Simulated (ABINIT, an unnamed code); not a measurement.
# ZnSiAs2 (I-42d): G0W0 with ABINIT, start to end, part 2 of 3

How does a plane-wave GW calculation on ZnSiAs2 (I-42d) run from the first input to the gap?

ABINIT 10.8.3; LDA and many-body steps on it, plane waves. Known limits of the many-body steps: not at the basis limit; mesh may overstate the screening; no spin-orbit coupling; coarse k mesh.

So far. Step 2 (Ground state): The gap is direct, at Γ.

## (3) Bands along the symmetry lines

Level of this step: DFT, LDA, plane waves, norm-conserving pseudopotentials (ABINIT).

The cheap functional maps the bands first; the places of the edges decide which points the dearer methods must see.

File run.abi:

```
acell 3*1.0 Angstrom
rprim 
  -2.803481440100 2.803481440100 5.469340040600
  2.803481440100 -2.803481440100 5.469340040600
  2.803481440100 2.803481440100 -5.469340040600
ntypat 3
znucl 30 14 33
natom 8
typat 1 1 2 2 3 3 3 3
xred 
  0.000000000000 0.000000000000 0.000000000000
  0.750000000000 0.250000000000 0.500000000000
  0.500000000000 0.500000000000 0.000000000000
  0.250000000000 0.750000000000 0.500000000000
  0.875000000000 0.862208280000 0.487208280000
  0.137791720000 0.625000000000 0.012791720000
  0.612208280000 0.125000000000 0.987208280000
  0.375000000000 0.387791720000 0.512791720000
pp_dirpath "pseudos"
pseudos "Zn.upf, Si.upf, As.upf"
ecut 44
iscf -2
irdden 1
kptopt 0
nkpt 31
kpt 
  0.00000000 0.00000000 0.00000000
  0.00000000 0.00000000 0.16666667
  0.00000000 0.00000000 0.33333333
  0.00000000 0.00000000 0.50000000
  0.08333333 0.08333333 0.41666667
  0.16666667 0.16666667 0.33333333
  0.25000000 0.25000000 0.25000000
  0.16666667 0.33333333 0.16666667
  0.08333333 0.41666667 0.08333333
  0.00000000 0.50000000 0.00000000
  0.00000000 0.33333333 0.00000000
  0.00000000 0.16666667 0.00000000
  0.00000000 0.00000000 0.00000000
  0.16666667 0.16666667 -0.16666667
  0.33333333 0.33333333 -0.33333333
  0.50000000 0.50000000 -0.50000000
  0.43856163 0.56143837 -0.43856163
  0.37712327 0.62287673 -0.37712327
  0.31568490 0.68431510 -0.31568490
  -0.31568490 0.31568490 0.31568490
  -0.21045660 0.21045660 0.21045660
  -0.10522830 0.10522830 0.10522830
  0.00000000 0.00000000 0.00000000
  0.00000000 0.00000000 0.50000000
  -0.04378993 0.04378993 0.50000000
  -0.08757987 0.08757987 0.50000000
  -0.13136980 0.13136980 0.50000000
  0.50000000 0.50000000 -0.13136980
  0.50000000 0.50000000 -0.25424653
  0.50000000 0.50000000 -0.37712327
  0.50000000 0.50000000 -0.50000000
istwfk *1
nband 77
nbdbuf 2
tolwfr 1e-08
nstep 40
prtwf 0
prtvol 0
indata_prefix "in"
outdata_prefix "out"
tmpdata_prefix "tmp"
```

Command:

```sh
> OMP_NUM_THREADS=1 mpirun -n 16 abinit run.abi > log
```

Numbers of over 12 decimals in the logs are rounded to 6 here.

The program printed:

```text
.Version 10.8.3 of ABINIT. v10.8.2 released Aug 2026.

 Symmetries : space group I-4 2 d (#122); Bravais tI (body-center tetrag.)
[... echo of the input left out ...]
== DATASET  1 ==================================================================
-   mpi_nproc: 16, omp_nthreads: 1 (-1 if OMP is not activated)

--- !DatasetInfo
iteration_state: {dtset: 1, }
dimensions: {natom: 8, nkpt: 31, mband: 77, nsppol: 1, nspinor: 1, nspden: 1, mpw: 16222, }
cutoff_energies: {ecut:  44.0, pawecutdg:  -1.0, }
electrons: {nelect:   1.40000000E+02, charge:   0.00000000E+00, occopt:   1.00000000E+00, tsmear:   1.00000000E-02, }

 Real(R)+Recip(G) space primitive vectors, cartesian coordinates (Bohr,Bohr^-1):
 R(1)= -5.2978121  5.2978121 10.3355548  G(1)=  0.0000000  0.0943786  0.0483767
 R(2)=  5.2978121 -5.2978121 10.3355548  G(2)=  0.0943786  0.0000000  0.0483767
 R(3)=  5.2978121  5.2978121-10.3355548  G(3)=  0.0943786  0.0943786  0.0000000
 Unit cell volume ucvol=  1.1603443E+03 bohr^3
 Angles (23,13,12)=  1.30959980E+02  1.30959980E+02  7.18766694E+01 degrees

 getcut: wavevector=  0.0000  0.0000  0.0000  ngfft=  80  80  80
         ecut(hartree)=     44.000   => boxcut(ratio)=   2.09890

--- Pseudopotential description ------------------------------------------------
- Zn Generated using ONCVPSP code by D. R. Hamann
- 30.00000  20.00000  180309                  znucl, zion, pspdat
12 -1012 2 -1 1296                            pspcod,pspxc,lmax,lloc,mmax
     nproj     2     2     2
  pspatm : epsatm=   26.73031766
         --- l  ekb(1:nproj) -->
             0    2.816464   -1.526266
             1   -4.652122   -1.331242
             2   -6.981448   -2.558296
 pspatm: atomic psp has been read  and splines computed

- Si Generated using ONCVPSP code by D. R. Hamann
- 14.00000   4.00000  180309                  znucl, zion, pspdat
12 -1012 2 -1 1510                            pspcod,pspxc,lmax,lloc,mmax
     nproj     2     2     2
  pspatm : epsatm=    6.67003958
         --- l  ekb(1:nproj) -->
[...]
pspatm: atomic psp has been read  and splines computed

- As Generated using ONCVPSP code by D. R. Hamann
- 33.00000  23.00000  180309                  znucl, zion, pspdat
12 -1012 2 -1 1326                            pspcod,pspxc,lmax,lloc,mmax
     nproj     2     2     2
  pspatm : epsatm=   24.70505022
         --- l  ekb(1:nproj) -->
[...]
pspatm: atomic psp has been read  and splines computed

--------------------------------------------------------------------------------

================================================================================
 prteigrs : about to open file out_EIG
 Non-SCF case, kpt    1 (  0.00000  0.00000  0.00000), residuals and eigenvalues=
  9.89E-09  4.17E-09  7.15E-09  3.20E-09  1.66E-09  2.71E-09  8.54E-09  1.85E-09
  1.64E-09  2.20E-09  1.71E-09  1.46E-09  1.65E-09  1.65E-09  2.92E-09  1.30E-09
[...]
1.1741E-01  1.1741E-01  1.4428E-01  1.4428E-01  2.3414E-01  2.3414E-01
[...]
--- !ResultsGS
iteration_state: {dtset: 1, }
comment   : Summary of ground state results
lattice_vectors:
- [ -5.2978121,   5.2978121,  10.3355548, ]
- [  5.2978121,  -5.2978121,  10.3355548, ]
- [  5.2978121,   5.2978121, -10.3355548, ]
lattice_lengths: [  12.76547,   12.76547,   12.76547, ]
lattice_angles: [130.960, 130.960,  71.877, ] # degrees, (23, 13, 12)
lattice_volume:   1.1603443E+03
convergence: {deltae:  0.000E+00, res2:  0.000E+00, residm:  9.997E-09, diffor:  0.000E+00, }
etotal    :  -1.65968756E+03
entropy   :   0.00000000E+00
fermie    :   1.88533875E-01
cartesian_stress_tensor: null
pressure_GPa: null
xred      :
- [  0.0000E+00,   0.0000E+00,   0.0000E+00, Zn]
- [  7.5000E-01,   2.5000E-01,   5.0000E-01, Zn]
- [  5.0000E-01,   5.0000E-01,   5.1838E-19, Si]
- [  2.5000E-01,   7.5000E-01,   5.0000E-01, Si]
- [  8.7500E-01,   8.6221E-01,   4.8721E-01, As]
- [  1.3779E-01,   6.2500E-01,   1.2792E-02, As]
- [  6.1221E-01,   1.2500E-01,   9.8721E-01, As]
- [  3.7500E-01,   3.8779E-01,   5.1279E-01, As]
cartesian_forces: null
force_length_stats: {min: null, max: null, mean: null, }

 Integrated electronic density in atomic spheres:
 ------------------------------------------------
 Atom  Sphere_radius  Integrated_density
[...]
================================================================================

 ----iterations are completed or convergence reached----

 Mean square residual over all n,k,spin=   49.543E-10; max=  99.969E-10
 reduced coordinates (array xred) for    8 atoms
[...]
0.612208280000      0.125000000000      0.987208280000
       0.375000000000      0.387791720000      0.512791720000

 cartesian coordinates (angstrom) at end:
    1      0.000000     0.000000     0.000000
    2      0.000000     2.803481     2.734670
    3      0.000000     0.000000     5.469340
[...]
7      1.401741     4.133499    -1.367335
    8      1.473463     1.401741     1.367335
 length scales=  1.889726125908  1.889726125908  1.889726125908 bohr
              =  1.000000000000  1.000000000000  1.000000000000 angstroms
 prteigrs : about to open file out_EIG
 Eigenvalues (hartree) for nkpt=  31  k points:
 kpt#   1, nband= 77, wtk=  1.00000, kpt=  0.0000  0.0000  0.0000 (reduced coord)
[...]
kpt#   2, nband= 77, wtk=  1.00000, kpt=  0.0000  0.0000  0.1667 (reduced coord)
[...]
kpt#   3, nband= 77, wtk=  1.00000, kpt=  0.0000  0.0000  0.3333 (reduced coord)
[...]
kpt#  30, nband= 77, wtk=  1.00000, kpt=  0.5000  0.5000 -0.3771 (reduced coord)
[...]
0.26015    0.26015    0.28611    0.28611    0.32357
 kpt#  31, nband= 77, wtk=  1.00000, kpt=  0.5000  0.5000 -0.5000 (reduced coord)
[...]
-0.06250   -0.06250   -0.05325   -0.05325    0.04341    0.04341    0.05880    0.05880
   0.09734    0.09734    0.11741    0.11741    0.14428    0.14428    0.23414    0.23414
   0.24083    0.24083    0.27179    0.27179    0.31160

== END DATASET(S) ==============================================================
================================================================================

 -outvars: echo values of variables after computation  --------
            nband          77
             nkpt          31
          spgroup         122
 [... the other variables as echoed above ...]

 Calculation completed.
```

On 16 MPI ranks of Arm Neoverse V1, shared host.

Numbers from this step:

| Item | Value |
| --- | --- |
| gap | 0.9334 eV |
| k of the valence top | 0, 0, 0 |
| k of the conduction bottom | 0, 0, 0 |
| least direct gap | 0.9334 eV |

The gap is 0.933 eV, as in the run before at this level.

Electronic bands along the path, in eV, zero at the top of the highest filled band:

| point | band 67 | band 68 | band 69 | band 70 | band 71 | band 72 | band 73 | band 74 |
| --- | --- | --- | --- | --- | --- | --- | --- | --- |
| Γ | -2.41 | -0.13 | -0.13 | 0.00 | 0.93 | 1.07 | 1.64 | 2.94 |
| X | -1.14 | -1.14 | -0.65 | -0.65 | 1.11 | 1.11 | 2.64 | 2.64 |
| P | -1.13 | -1.13 | -1.02 | -1.02 | 1.99 | 1.99 | 2.26 | 2.26 |
| N | -2.35 | -1.80 | -1.53 | -0.88 | 2.38 | 2.50 | 2.60 | 3.61 |
| Γ | -2.41 | -0.13 | -0.13 | 0.00 | 0.93 | 1.07 | 1.64 | 2.94 |
| M | -1.94 | -1.94 | -1.20 | -1.20 | 1.24 | 1.24 | 1.42 | 1.42 |
| S | -2.28 | -2.06 | -1.12 | -0.69 | 1.38 | 2.39 | 2.61 | 2.71 |
| jump to S0 | -2.28 | -2.06 | -1.12 | -0.69 | 1.38 | 2.39 | 2.61 | 2.71 |
| Γ | -2.41 | -0.13 | -0.13 | 0.00 | 0.93 | 1.07 | 1.64 | 2.94 |
| jump to X | -1.14 | -1.14 | -0.65 | -0.65 | 1.11 | 1.11 | 2.64 | 2.64 |
| R | -1.25 | -1.25 | -1.04 | -1.04 | 1.53 | 1.53 | 3.15 | 3.15 |
| jump to G | -1.25 | -1.25 | -1.04 | -1.04 | 1.53 | 1.53 | 3.15 | 3.15 |
| M | -1.94 | -1.94 | -1.20 | -1.20 | 1.24 | 1.24 | 1.42 | 1.42 |

## (4) Empty states on the mesh, 2×2×2 mesh, 383 bands

The sums over transitions need many empty states on a uniform mesh; this step solves for them.

File run.abi:

```
acell 3*1.0 Angstrom
rprim 
  -2.803481440100 2.803481440100 5.469340040600
  2.803481440100 -2.803481440100 5.469340040600
  2.803481440100 2.803481440100 -5.469340040600
ntypat 3
znucl 30 14 33
natom 8
typat 1 1 2 2 3 3 3 3
xred 
  0.000000000000 0.000000000000 0.000000000000
  0.750000000000 0.250000000000 0.500000000000
  0.500000000000 0.500000000000 0.000000000000
  0.250000000000 0.750000000000 0.500000000000
  0.875000000000 0.862208280000 0.487208280000
  0.137791720000 0.625000000000 0.012791720000
  0.612208280000 0.125000000000 0.987208280000
  0.375000000000 0.387791720000 0.512791720000
pp_dirpath "pseudos"
pseudos "Zn.upf, Si.upf, As.upf"
ecut 44
ngkpt 2 2 2
nshiftk 1
shiftk 0 0 0
kptopt 1
chksymbreak 0
iscf -2
irdden 1
istwfk *1
nband 383
nbdbuf 34
tolwfr 1e-09
nstep 60
prtvol 0
indata_prefix "in"
outdata_prefix "out"
tmpdata_prefix "tmp"
```

Command:

```sh
> OMP_NUM_THREADS=4 mpirun -n 4 abinit run.abi > log
```

The program printed:

```text
.Version 10.8.3 of ABINIT. v10.8.2 released Aug 2026.

 Symmetries : space group I-4 2 d (#122); Bravais tI (body-center tetrag.)
[... echo of the input left out ...]
== DATASET  1 ==================================================================
-   mpi_nproc: 4, omp_nthreads: 4 (-1 if OMP is not activated)

--- !DatasetInfo
iteration_state: {dtset: 1, }
dimensions: {natom: 8, nkpt: 4, mband: 383, nsppol: 1, nspinor: 1, nspden: 1, mpw: 16202, }
cutoff_energies: {ecut:  44.0, pawecutdg:  -1.0, }
electrons: {nelect:   1.40000000E+02, charge:   0.00000000E+00, occopt:   1.00000000E+00, tsmear:   1.00000000E-02, }

 Real(R)+Recip(G) space primitive vectors, cartesian coordinates (Bohr,Bohr^-1):
 R(1)= -5.2978121  5.2978121 10.3355548  G(1)=  0.0000000  0.0943786  0.0483767
 R(2)=  5.2978121 -5.2978121 10.3355548  G(2)=  0.0943786  0.0000000  0.0483767
 R(3)=  5.2978121  5.2978121-10.3355548  G(3)=  0.0943786  0.0943786  0.0000000
 Unit cell volume ucvol=  1.1603443E+03 bohr^3
 Angles (23,13,12)=  1.30959980E+02  1.30959980E+02  7.18766694E+01 degrees

 getcut: wavevector=  0.0000  0.0000  0.0000  ngfft=  80  80  80
         ecut(hartree)=     44.000   => boxcut(ratio)=   2.09890

--- Pseudopotential description ------------------------------------------------
- Zn Generated using ONCVPSP code by D. R. Hamann
- 30.00000  20.00000  180309                  znucl, zion, pspdat
12 -1012 2 -1 1296                            pspcod,pspxc,lmax,lloc,mmax
     nproj     2     2     2
  pspatm : epsatm=   26.73031766
         --- l  ekb(1:nproj) -->
             0    2.816464   -1.526266
             1   -4.652122   -1.331242
             2   -6.981448   -2.558296
 pspatm: atomic psp has been read  and splines computed

- Si Generated using ONCVPSP code by D. R. Hamann
- 14.00000   4.00000  180309                  znucl, zion, pspdat
12 -1012 2 -1 1510                            pspcod,pspxc,lmax,lloc,mmax
     nproj     2     2     2
  pspatm : epsatm=    6.67003958
         --- l  ekb(1:nproj) -->
[...]
pspatm: atomic psp has been read  and splines computed

- As Generated using ONCVPSP code by D. R. Hamann
- 33.00000  23.00000  180309                  znucl, zion, pspdat
12 -1012 2 -1 1326                            pspcod,pspxc,lmax,lloc,mmax
     nproj     2     2     2
  pspatm : epsatm=   24.70505022
         --- l  ekb(1:nproj) -->
[...]
pspatm: atomic psp has been read  and splines computed

--------------------------------------------------------------------------------

================================================================================
 prteigrs : about to open file out_EIG
 Non-SCF case, kpt    1 (  0.00000  0.00000  0.00000), residuals and eigenvalues=
  5.66E-10  4.29E-10  9.10E-10  5.00E-10  2.62E-10  1.52E-10  2.88E-10  2.27E-10
  1.92E-10  2.55E-10  1.97E-10  2.48E-10  2.51E-10  1.91E-10  2.76E-10  2.35E-10
[...]
-6.5720E+00 -6.5720E+00 -6.5720E+00 -6.5720E+00 -4.5112E+00 -4.5112E+00
 -4.5112E+00 -4.5112E+00 -4.5099E+00 -4.5099E+00 -4.5099E+00 -4.5099E+00
 -4.5080E+00 -4.5080E+00 -4.5080E+00 -4.5080E+00 -4.4067E+00 -4.4067E+00
[...]
2.9598E+00  2.9761E+00  2.9761E+00  2.9785E+00  2.9942E+00  2.9942E+00
  2.9952E+00  3.0023E+00  3.0096E+00  3.0254E+00  3.0323E+00  3.0331E+00
  3.0402E+00  3.0418E+00  3.0455E+00  3.0489E+00  3.0525E+00
 prteigrs : prtvol=0 or 1, do not print more k-points.

--- !ResultsGS
iteration_state: {dtset: 1, }
comment   : Summary of ground state results
lattice_vectors:
- [ -5.2978121,   5.2978121,  10.3355548, ]
- [  5.2978121,  -5.2978121,  10.3355548, ]
- [  5.2978121,   5.2978121, -10.3355548, ]
lattice_lengths: [  12.76547,   12.76547,   12.76547, ]
lattice_angles: [130.960, 130.960,  71.877, ] # degrees, (23, 13, 12)
lattice_volume:   1.1603443E+03
convergence: {deltae:  0.000E+00, res2:  0.000E+00, residm:  9.992E-10, diffor:  0.000E+00, }
etotal    :  -1.65968756E+03
entropy   :   0.00000000E+00
fermie    :   1.88533875E-01
cartesian_stress_tensor: null
pressure_GPa: null
xred      :
- [  0.0000E+00,   0.0000E+00,   0.0000E+00, Zn]
- [  7.5000E-01,   2.5000E-01,   5.0000E-01, Zn]
- [  5.0000E-01,   5.0000E-01,   5.1838E-19, Si]
- [  2.5000E-01,   7.5000E-01,   5.0000E-01, Si]
- [  8.7500E-01,   8.6221E-01,   4.8721E-01, As]
- [  1.3779E-01,   6.2500E-01,   1.2792E-02, As]
- [  6.1221E-01,   1.2500E-01,   9.8721E-01, As]
- [  3.7500E-01,   3.8779E-01,   5.1279E-01, As]
cartesian_forces: null
force_length_stats: {min: null, max: null, mean: null, }

 Integrated electronic density in atomic spheres:
 ------------------------------------------------
 Atom  Sphere_radius  Integrated_density
[...]
================================================================================

 ----iterations are completed or convergence reached----

 Mean square residual over all n,k,spin=   45.053E-11; max=  99.915E-11
 reduced coordinates (array xred) for    8 atoms
[...]
0.612208280000      0.125000000000      0.987208280000
       0.375000000000      0.387791720000      0.512791720000

 cartesian coordinates (angstrom) at end:
    1      0.000000     0.000000     0.000000
    2      0.000000     2.803481     2.734670
    3      0.000000     0.000000     5.469340
[...]
7      1.401741     4.133499    -1.367335
    8      1.473463     1.401741     1.367335
 length scales=  1.889726125908  1.889726125908  1.889726125908 bohr
              =  1.000000000000  1.000000000000  1.000000000000 angstroms
 prteigrs : about to open file out_EIG
 Eigenvalues (hartree) for nkpt=   4  k points:
 kpt#   1, nband=383, wtk=  0.12500, kpt=  0.0000  0.0000  0.0000 (reduced coord)
[...]
2.91331    2.91617    2.91837    2.91837    2.93236    2.94939    2.95978    2.97608
   2.97608    2.97853    2.99422    2.99424    2.99517    3.00232    3.00959    3.02545
   3.03234    3.03309    3.04021    3.04179    3.04549    3.04887    3.05250
 prteigrs : prtvol=0 or 1, do not print more k-points.

== END DATASET(S) ==============================================================
================================================================================

 -outvars: echo values of variables after computation  --------
            nband         383
             nkpt           4
          spgroup         122
 [... the other variables as echoed above ...]

 Calculation completed.
```

Numbers from this step:

```
gap                                                           : 0.9334 eV
k of the valence top                                          : 0, 0, 0
k of the conduction bottom                                    : 0, 0, 0
least direct gap                                              : 0.9334 eV
k points computed                                             : 4
lowest point of the top converged band, above the valence top : 71.1553 eV
```

On this mesh the gap is 0.933 eV.

## (5) Screening, 2×2×2 mesh, 349 bands, screening to 176.9 eV

The RPA dielectric matrix is built and inverted for each q.

This step: RPA screening on LDA, plane waves, norm-conserving pseudopotentials.

run.abi, as its differences from that of step 4:

```diff
@@ -26,10 +26,11 @@
 chksymbreak 0
-iscf -2
-irdden 1
 istwfk *1
-nband 383
-nbdbuf 34
-tolwfr 1e-09
-nstep 60
-prtvol 0
+occopt 1
+irdwfk 1
+optdriver 3
+nband 349
+ecuteps 6.5
+inclvkb 2
+awtr 1
+symchi 1
 indata_prefix "in"
@@ -37 +38,2 @@
 tmpdata_prefix "tmp"
+gwmem 10
```

Command:

```sh
> OMP_NUM_THREADS=1 mpirun -n 16 abinit run.abi > log
```

The program printed:

```text
.Version 10.8.3 of ABINIT. v10.8.2 released Aug 2026.

 Symmetries : space group I-4 2 d (#122); Bravais tI (body-center tetrag.)
[... echo of the input left out ...]
== DATASET  1 ==================================================================
-   mpi_nproc: 16, omp_nthreads: 1 (-1 if OMP is not activated)

--- !DatasetInfo
iteration_state: {dtset: 1, }
dimensions: {natom: 8, nkpt: 4, mband: 349, nsppol: 1, nspinor: 1, nspden: 1, mpw: 16202, }
cutoff_energies: {ecut:  44.0, pawecutdg:  -1.0, }
electrons: {nelect:   1.40000000E+02, charge:   0.00000000E+00, occopt:   1.00000000E+00, tsmear:   1.00000000E-02, }

 SCREENING: Calculation of the susceptibility and dielectric matrices

 Based on a program developped by R.W. Godby, V. Olevano, G. Onida, and L. Reining.
 Incorporated in ABINIT by V. Olevano, G.-M. Rignanese, and M. Torrent.
.Using double precision arithmetic ; gwpc =  8

[... cell and pseudopotentials left out ...]
--------------------------------------------------------------------------------

 ==== K-mesh for the wavefunctions ====
 Number of points in the irreducible wedge :     4
[... list of points left out ...]
 Together with  8 symmetry operations and time-reversal symmetry
 yields     8 points in the full Brillouin Zone.

 ==== Q-mesh for the screening function ====
 Number of points in the irreducible wedge :     4
[... list of points left out ...]
 Together with  8 symmetry operations and time-reversal symmetry
 yields     8 points in the full Brillouin Zone.

 setmesh: FFT mesh size selected  =   120x  120x  120
          total number of points  =      1728000

 vcoul_init : cutoff-mode = AUXILIARY_FUNCTION
 q-points for optical limit:   1
     1)      0.000010    0.000020    0.000030

- screening: taking advantage of time-reversal symmetry
- Maximum band index for partially occupied states nbvw = 70
- Remaining bands to be divided among processors   nbcw = 279
- Number of bands treated by each node ~17

 Number of electrons calculated from density =  140.0000; Expected =  140.0000
 average of density, n =  0.120654
 r_s =    1.2554
 omega_plasma =   33.5063 [eV]

 calculating chi0 at frequencies [eV] :
  1    0.000000E+00    0.000000E+00
  2    0.000000E+00    3.350628E+01

--------------------------------------------------------------------------------
  q-point number  1        q = ( 0.000000, 0.000000, 0.000000) [r.l.u.]
--------------------------------------------------------------------------------
[... chi0 elements left out ...]
 For q-point:  0.000010 0.000020 0.000030
  dielectric constant =  42.7221
  dielectric constant without local fields =  45.8918

  Average fulfillment of the sum rule on Im[epsilon] for q-point    1 :     36.28  [%]
[... wings left out ...]
  q-point number  2        q = ( 0.500000, 0.000000, 0.000000) [r.l.u.]
--------------------------------------------------------------------------------
[... chi0 elements left out ...]
  Average fulfillment of the sum rule on Im[epsilon] for q-point    2 :     37.99  [%]

 [... 2 further q-points ...]
```

Hardware: 16 MPI ranks.

This step gave:

```yaml
eps_infinity_with_local_fields_on_this_mesh_along_the_program_s_q_direction: 42.72
the_same_without_local_fields: 45.89
plasma_frequency: 33.51 eV
plane_waves_in_the_screening_matrix: 927
```

Local fields lower ε∞ by 7 %. On a Γ-centred mesh this coarse the value itself is usually too large, while a short band sum pulls it down.

[end of part 2 of 3]

[Paths, hosts, dates, memory and timing lines, banners, echoed tables and standing remarks are left out of the program output.]

[Logs are printed without paths, hosts, clocks, repeated set-up lines and the standing remarks that a program may print on its own settings, such as how far it seeks lower states.]

[Runs of the session that timed out or met a known fault of the program may be left out.]

[Hosts, paths, dates, database ids (printed as entryN), source tags and the programs' standing remarks are cut or masked in the printed files.]

[G0W0 gaps are taken among the corrected bands and points alone; a level outside them can change the order at an edge.]

[Where the unnamed code stands beside ABINIT at settings called matched, ABINIT's density can come from a denser mesh and the files from another edition; pairs whose starting gaps differed by over 0.03 eV were left out, so agreement reads better than it is.]
